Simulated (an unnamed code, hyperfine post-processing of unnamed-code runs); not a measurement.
# Fermi-contact shifts in Na2CoP2O7, part 2 of 2

Wanted: contact shifts and dipolar anisotropies of 31P, 23Na and 17O in paramagnetic Na2CoP2O7 at 320 K.

DFT, PBEsol+U, plane-wave PAW, default files, collinear spin, scalar-relativistic.

So far. Step 2 (Saturated spin state): Spin density in the ac plane at fractional y = 0.000, with atoms of Co and O within 0.2 Å of it.

## (4) The ladder of functionals

Spin transfer to the ligands hangs on how far the functional delocalises the open shell, so other levels show how much the fields depend on it.

Contact fields (T) with all moments parallel; times on 4 threads of Arm Neoverse V1, shared host. Each level takes the cutoff that its files ask for.

```csv
level,moment (μB),time,P,Na,O(1),O(2),O(3)
PBEsol +U Co 3.3 eV,6.00,48 s,1.24,0.0119,3.01,0.104,0.665
r2SCAN,6.00,74 s,1.22,-0.00904,3.92,0.129,0.703
PBEsol +U Co 5 eV,6.00,42 s,1.17,0.0126,2.69,0.0945,0.590
```

## (5) From fields to shifts

The shift is δ = B · g μB (S + 1) / (3 k_B (T − Θ)) with g = 2; at 320 K and Θ = 0 K one tesla gives 3499 ppm. The anisotropy is a sum over point dipoles on the Co ions, scaled alike; on atoms bound to Co, spin in their own p shell adds an anisotropy that this leaves out.

```csv
site,nucleus,δ_iso (ppm),with the calculated Θ,reduced anisotropy (ppm),asymmetry
P,31P,4340,3840,886,0.39
Na,23Na,42,37,-405,0.32
O(1),17O,10500,9320,2460,0.09
O(2),17O,364,322,586,0.48
O(3),17O,2330,2060,-339,0.00
```

The reduced anisotropy is δ_zz − δ_iso, with zz the principal value farthest from δ_iso. The Weiss constant adds its own doubt: exchange couplings from semilocal functionals with a U can miss even their sign, and a Θ lower by 100 K would lower every shift by 24 %.

31P MAS at 9.4 T (162.2 MHz), 20 kHz, 320 K; contact and dipolar shift alone, no orbital or quadrupolar part; lines under 1.5 % of the strongest are left out. NMR lines, with heights relative to the strongest:

```csv
position (ppm),label,intensity
3603.4,P -6,5.3
3726.7,P -5,19
3850.0,P -4,48
3973.4,P -3,94
4096.7,P -2,100
4220.0,P -1,75
4343.4,P centre,47
4466.7,P +1,51
4590.0,P +2,36
4713.4,P +3,36
4836.7,P +4,43
4960.0,P +5,41
5083.4,P +6,25
5206.7,P +7,12
5330.0,P +8,4.2
```

23Na MAS at 9.4 T (105.9 MHz), 20 kHz, 320 K; contact and dipolar shift alone, no orbital or quadrupolar part; lines under 1.5 % of the strongest are left out. NMR lines, with heights relative to the strongest:

```csv
position (ppm),label,intensity
-524.8,Na -3,2.0
-336.0,Na -2,14
-147.1,Na -1,28
41.7,Na centre,100
230.5,Na +1,50
419.3,Na +2,5.5
```

## (6) A run that failed

One trial run was spoilt on purpose (a cutoff in the wrong unit).

File input.yaml:

```yaml
crystal:
  lattice:
    - [7.8709705, 0.0, 0.0]
    - [0.0, 7.8709705, 0.0]
    - [0.0, 0.0, 5.148493]
  atoms:
    - { symbol: Co, position: [0.5, 0.5, 0.0], spin: 3.0 }
    - { symbol: Co, position: [0.0, 0.0, 0.0], spin: 3.0 }
    - { symbol: P, position: [0.1379388708, 0.6379388708, 0.9314660196] }
    - { symbol: P, position: [0.6379388708, 0.8620611292, 0.0685339804] }
    - { symbol: P, position: [0.8620611292, 0.3620611292, 0.9314660196] }
    - { symbol: P, position: [0.3620611292, 0.1379388708, 0.0685339804] }
    - { symbol: Na, position: [0.3309173477, 0.8309173477, 0.5081489908] }
    - { symbol: Na, position: [0.8309173477, 0.6690826523, 0.4918510092] }
    - { symbol: Na, position: [0.6690826523, 0.1690826523, 0.5081489908] }
    - { symbol: Na, position: [0.1690826523, 0.3309173477, 0.4918510092] }
    - { symbol: O, position: [0.3038372456, 0.5799572119, 0.797115661] }
    - { symbol: O, position: [0.8038372456, 0.9200427881, 0.202884339] }
    - { symbol: O, position: [0.6961627544, 0.4200427881, 0.797115661] }
    - { symbol: O, position: [0.1961627544, 0.0799572119, 0.202884339] }
    - { symbol: O, position: [0.4200427881, 0.3038372456, 0.202884339] }
    - { symbol: O, position: [0.9200427881, 0.1961627544, 0.797115661] }
    - { symbol: O, position: [0.5799572119, 0.6961627544, 0.202884339] }
    - { symbol: O, position: [0.0799572119, 0.8038372456, 0.797115661] }
    - { symbol: O, position: [0.1385550045, 0.6385550045, 0.2233945794] }
    - { symbol: O, position: [0.6385550045, 0.8614449955, 0.7766054206] }
    - { symbol: O, position: [0.8614449955, 0.3614449955, 0.2233945794] }
    - { symbol: O, position: [0.3614449955, 0.1385550045, 0.7766054206] }
    - { symbol: O, position: [0.5, 0.0, 0.1813647962] }
    - { symbol: O, position: [0.0, 0.5, 0.8186352038] }
magnetization:
  spin_polarized: true
kpoints:
  mp_grid: { grid: [3, 3, 5] }
scf:
  lower_state_search: "off"
  occupations: { method: fermi_dirac, width: 0.02 }
  max_iter: 75
hamiltonian:
  xc: pbesol
  hubbard: [{ species: Co, l: d, u_eff: 3.3 }]
output:
  efg:
    contact_densities: true
    quadrupole_moments_barn: { Co: 0.42, Na: 0.104, O: -0.02558 }
  forces: true
basis:
  ecutwfc: "30 meV"
```

Command:

```
> dft run input.yaml --threads 4 --pin off --max-ram 16384MiB --backend cpu --events-out ev --progress --plain --runs-dir out
```

Output:

```text
Error: inconsistent input (basis.ecutwfc, kpoints): the smallest per-k basis holds n_pw = 0 plane waves (k-point 1, counted from 0 among those solved) but the deck needs at least 90 band(s) per channel, and no run solves more bands than the smallest per-k basis has plane waves; raise basis.ecutwfc until the smallest per-k basis, which caps the automatic band count, holds at least 90 plane waves
```

It took 0.14 s on 4 threads of Arm Neoverse V1, shared host; peak memory 0.098 GiB.

The program refused it. It gives no fields.

## (7) Results

```
spin of Co                                   : 1.50
Weiss constant, mean field (rough, not used) : -42 K
31P contact shift at 320 K, Θ = 0 K          : 4340 ppm
23Na contact shift at 320 K, Θ = 0 K         : 42 ppm
17O contact shift at 320 K, Θ = 0 K          : 10500, 364, 2330 ppm
```

**Reading.** At 320 K the Co moments shift 31P on P by 4340 ppm, 23Na on Na by 42 ppm, 17O on O(1) by 10500 ppm, 17O on O(2) by 364 ppm and 17O on O(3) by 2330 ppm, scaled with a pure Curie law. No measured Weiss constant is at hand, and the one from single flips is too rough to scale with, so the shifts are given for a pure Curie law; each 30 K of Θ would move them by about 9 %. The calculated Θ of -42 K would multiply them by 0.88. Over the levels shown that keep the moment, the field at P runs from 1.17 T (PBEsol +U Co 5 eV) to 1.24 T (PBEsol +U Co 3.3 eV); among the sites in the table it changes sign at Na. On Na the levels differ even in sign, so neither size nor sign of that shift is settled. All this holds only well above the ordering temperature and the strongest exchange, neither of which is computed. The orbital (chemical) shift and the pseudocontact shift from g anisotropy are not included. The moment is taken as spin only; Co in this state can carry an orbital part, which raises the real effective moment. For anions bound to the magnetic ion the point-dipole anisotropy lacks the spin in their own p orbitals, and their lines are broad and relax fast. On O(2) total and valence fields differ by over a quarter of the total (by up to 0.51 times the total); that core part hangs on the functional and on the program's treatment of the cores, and where it exceeds the total neither size nor sign of the shift is settled. The dipole sum is for a spherical crystallite; bulk susceptibility, which broadens real lines, and quadrupolar couplings are left out.

[Logs are printed without paths, hosts, clocks, repeated set-up lines and the standing remarks that a program may print on its own settings, such as how far it seeks lower states.]

[Hosts, paths, dates, database ids (printed as entryN), source tags and the programs' standing remarks are cut or masked in the printed files.]
